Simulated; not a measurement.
# EuMg2Sb2: easy axis and its convergence, part 2 of 2

Aim: the direction that the moments of EuMg2Sb2 prefer, and how far the answer is converged.

Plane-wave spin-polarised DFT; first run at PBEsol with U = 6 eV on Eu f; each input names its own settings.

So far: The structure; Self-consistent state; Anisotropy on a 8×8×4 mesh.

## (3) Anisotropy on a 8×8×4 mesh (continued)

Level of this step: PBEsol with U = 6 eV on Eu f; plane-wave spin-polarised DFT, collinear, default PAW files, magnetocrystalline anisotropy from one run's states.

Force theorem, second variation; meV a cell from the first direction. Anisotropy, by row:

```csv
x,y,z,energy (meV),energy tetrahedra (meV),beyond first order (meV),on atom Eu1 (meV),on atom Mg2 (meV),on atom Mg3 (meV),on atom Sb4 (meV),on atom Sb5 (meV)
0,0,1,0,0,0.1047,0,0,0,0,0
1,0,0,-0.07108,-0.079,0.1036,-0.05869,-1.16e-4,-1.16e-4,-0.005735,-0.005735
0.866,0.5,0,-0.07108,-0.079,0.1036,-0.0587,-1.16e-4,-1.16e-4,-0.005737,-0.005737
0.7071,0,0.7071,-0.03465,-0.03907,0.1032,-0.02854,-5.16e-5,-5.16e-5,-0.002676,-0.002676
0.6124,0.3535,0.7071,-0.03561,-0.03961,0.1033,-0.02955,-5.42e-5,-5.42e-5,-0.002811,-0.002811
```

Energies count from the first direction. A cell here is the cell of the run, with 5 atoms. «Beyond first order» is the run's estimate of what its approximation leaves out. The last columns give the parts found on single atoms, which need not add up to the whole.

The directions spread over 0.0711 meV a cell, the easiest of those tried, (0.87, 0.50, 0.00), lying 90° from the conventional c axis. The largest of the run's measures of uncertainty (scatter between sub-meshes where computed, gap between the sums, terms beyond first order) is 0.105 meV.

## (4) Anisotropy on a 14×14×8 mesh

Differences of this size are sensitive to the sampling, so the pass is repeated on another mesh.

Input file input.yaml:

```yaml
crystal:
  lattice:
    - [4.695, 0.0, 0.0]
    - [-2.3475, 4.0659892708, 0.0]
    - [0.0, 0.0, 7.724]
  atoms:
    - { symbol: Eu, position: [0.0, 0.0, 0.0], spin: 6.9 }
    - { symbol: Mg, position: [0.3333333333, 0.6666666667, 0.6308] }
    - { symbol: Mg, position: [0.6666666667, 0.3333333333, 0.3692] }
    - { symbol: Sb, position: [0.6666666667, 0.3333333333, 0.7471] }
    - { symbol: Sb, position: [0.3333333333, 0.6666666667, 0.2529] }
magnetization:
  spin_polarized: true
kpoints:
  mp_grid: { grid: [8, 8, 6] }
hamiltonian:
  xc: pbesol
  hubbard: { sites: [{ species: Eu, l: f, u_eff: 6.0 }] }
scf:
  occupations: { method: fermi_dirac, width: 0.15 }
  lower_state_search: "off"
output:
  eigenstates:
    nscf_kmesh: { grid: [14, 14, 8] }
    top_band: c102
    magnetocrystalline_anisotropy: {}
checkpoint:
  read: ground.run
```

Started as:

```console
> dft run input.yaml --threads 4 --pin off --max-ram 8192MiB --backend cpu --events-out ev --progress --plain --runs-dir out
```

Numbers of over 12 decimals in the logs are rounded to 6 here.

What it wrote:

```text
[...]
Crystal: 5 atoms, lattice volume = 147.450 Å³
Basis set: ecut = 420 eV, 2875 PW (Γ)
Bands: 46, of which v1, the nominal top of the filled ones, is band 34 counted from 1 (33 counted from 0)
Symmetry: 12 space group operations
[...]
k-points: 50 of 384
[...]
SCF iter   3: F=-25308.269917 eV  HF=-25308.269917 eV  |F-HF|=1.16e-9  |Δ(HF+E_count)|=  3.09e-10  Δρ=5.99e-7 (↑5.99e-7 ↓4.94e-7)  dr2=3.27e-9  dr2_m=5.49e-11  M=7.002 μB ∫|m|=7.212 μB  ethr=7.20e-12  ⟨swp⟩=1.0  Hψ=9684  notcnv=0
SCF 1 converged in 3 iterations: F = -25308.269917 eV  dr2 = 3.27e-9
[...]
Magnetocrystalline anisotropy: 0 of 168 k-points coupled
Magnetocrystalline anisotropy: 54 of 168 k-points coupled
[...]
Magnetocrystalline anisotropy: 168 of 168 k-points coupled
[...]
SCF converged after 3 iterations
Magnetization: 7.0025 μB (37.0012 up, 29.9988 down)
Absolute magnetization: 7.2134 μB (∫|ρ↑−ρ↓|, with the PAW one-centre terms)
[...]
Per-site moments (μB) at R_I (Å): [(6.939166, 1.378234), (-0.00772453, 1.177947), (-0.00772453, 1.177947), (-0.024143, 1.177947), (-0.024143, 1.177947)]
Free energy (F): -25308.269917 eV
[...]
Internal energy: -25308.257413 eV  (E = F + TS)
E sigma→0 (E₀):  -25308.263665 eV
Entropy (-TS):   -0.012504 eV (-2.501 meV/atom)
Fermi energy:    8.027924 eV
[...]
--- Band table (eV; the first three rows and the last of 100) ---
  k-point 0 ↑: bands = [... 30 lower, 5.7554, 5.8085, 6.4520, 6.4520, 7.7785, 7.7785, 7.8481, 9.2200, ... 8 higher]
  k-point 1 ↑: bands = [... 30 lower, 5.7559, 5.8085, 6.5038, 6.5038, 7.2377, 7.6637, 7.6637, 9.1823, ... 8 higher]
  k-point 2 ↑: bands = [... 30 lower, 5.7571, 5.8085, 6.3724, 6.6353, 6.6353, 7.4231, 7.4231, 9.1192, ... 8 higher]
  k-point 49 ↓: bands = [... 30 lower, 9.6326, 9.8912, 10.9258, 11.4916, 12.0146, 12.0154, 12.5893, 13.2550, ... 8 higher]
Occupation matrices written to <dir>
```

The job ended after 2.4 min (4 threads of Arm Neoverse V2, shared host; peak memory 3.3 GiB).

Numbers from this step:

* free energy: -25308.2699 eV
* gap by band count: 0.4439 eV
* magnetization: 7.003 μB
* symmetry operations: 12
* final state: ferromagnetic
* electrons in the Hubbard shells: 6.992 electrons
* kernel scale: 1.008
* Goldstone residual: 0.01693
* uniaxial constants K1, K2: -0.07229, -0.003307 meV
* K1, K2 by tetrahedra: -0.07834, -0.001762 meV

Force theorem, second variation; meV a cell from the first direction. Anisotropy, by row:

```
     x       y       z  energy (meV)  energy tetrahedra (meV)  beyond first order (meV)  spread (meV)  spread tetrahedra (meV)  on atom Eu1 (meV)  on atom Mg2 (meV)  on atom Mg3 (meV)  on atom Sb4 (meV)  on atom Sb5 (meV)
     0       0       1             0                        0                    0.1048             0                        0                  0                  0                  0                  0                  0
     1       0       0      -0.07559                 -0.08011                    0.1037      0.009038                 0.007398           -0.06132           -1.20e-4           -1.20e-4          -0.006398          -0.006398
 0.866     0.5       0       -0.0756                  -0.0801                    0.1037      0.009082                 0.007412           -0.06133           -1.20e-4           -1.20e-4            -0.0064            -0.0064
0.7071       0  0.7071      -0.03697                 -0.03961                    0.1032      0.004744                 0.004825           -0.02991           -5.38e-5           -5.38e-5          -0.003013          -0.003013
0.6124  0.3535  0.7071      -0.03786                 -0.04015                    0.1033      0.004752                 0.003374           -0.03086           -5.64e-5           -5.64e-5          -0.003142          -0.003142
```

The directions spread over 0.0756 meV a cell, the easiest of those tried, (0.87, 0.50, 0.00), lying 90° from the conventional c axis. The largest of the run's measures of uncertainty (scatter between sub-meshes where computed, gap between the sums, terms beyond first order) is 0.105 meV.

## (5) Convergence

```
   mesh  range of energies (meV a cell)  easiest, from c (°)     time
  8×8×4                          0.0711                   90     59 s
14×14×8                          0.0756                   90  2.4 min
```

## (6) Summary of results

```
spread of the directions' energies : 0.0756 meV a cell
largest measure of uncertainty     : 0.105 meV
```

The easy direction is not determined: the directions spread over 0.0756 meV a cell, while its error estimate, its scatter between sub-meshes or the gap between its two sums reaches 0.105 meV. Between the last two meshes the direction of the smeared sum stays and the size goes from 0.0711 to 0.0756 meV.

**Limits.** The dipole–dipole energy is not included. The cell is a database entry; whether it is the phase that this substance takes at low temperature was not checked, so the results belong to this structure alone. The program's own search for lower states was off in the run that this rests on. The 4f shell is half filled, so it carries no orbital moment to first order.

[Logs and program files are shortened in this print: banners, set-up blocks, solver, clock and traceback lines can be left out without a mark of their own.]

[Logs are printed without paths, hosts, clocks, repeated set-up lines and the standing remarks that a program may print on its own settings, such as how far it seeks lower states.]

[Hosts, paths, dates, database ids (printed as entryN), source tags and the programs' standing remarks are cut or masked in the printed files.]

[Where a cell is said to come from a database of computed structures, the database is the Materials Project.]
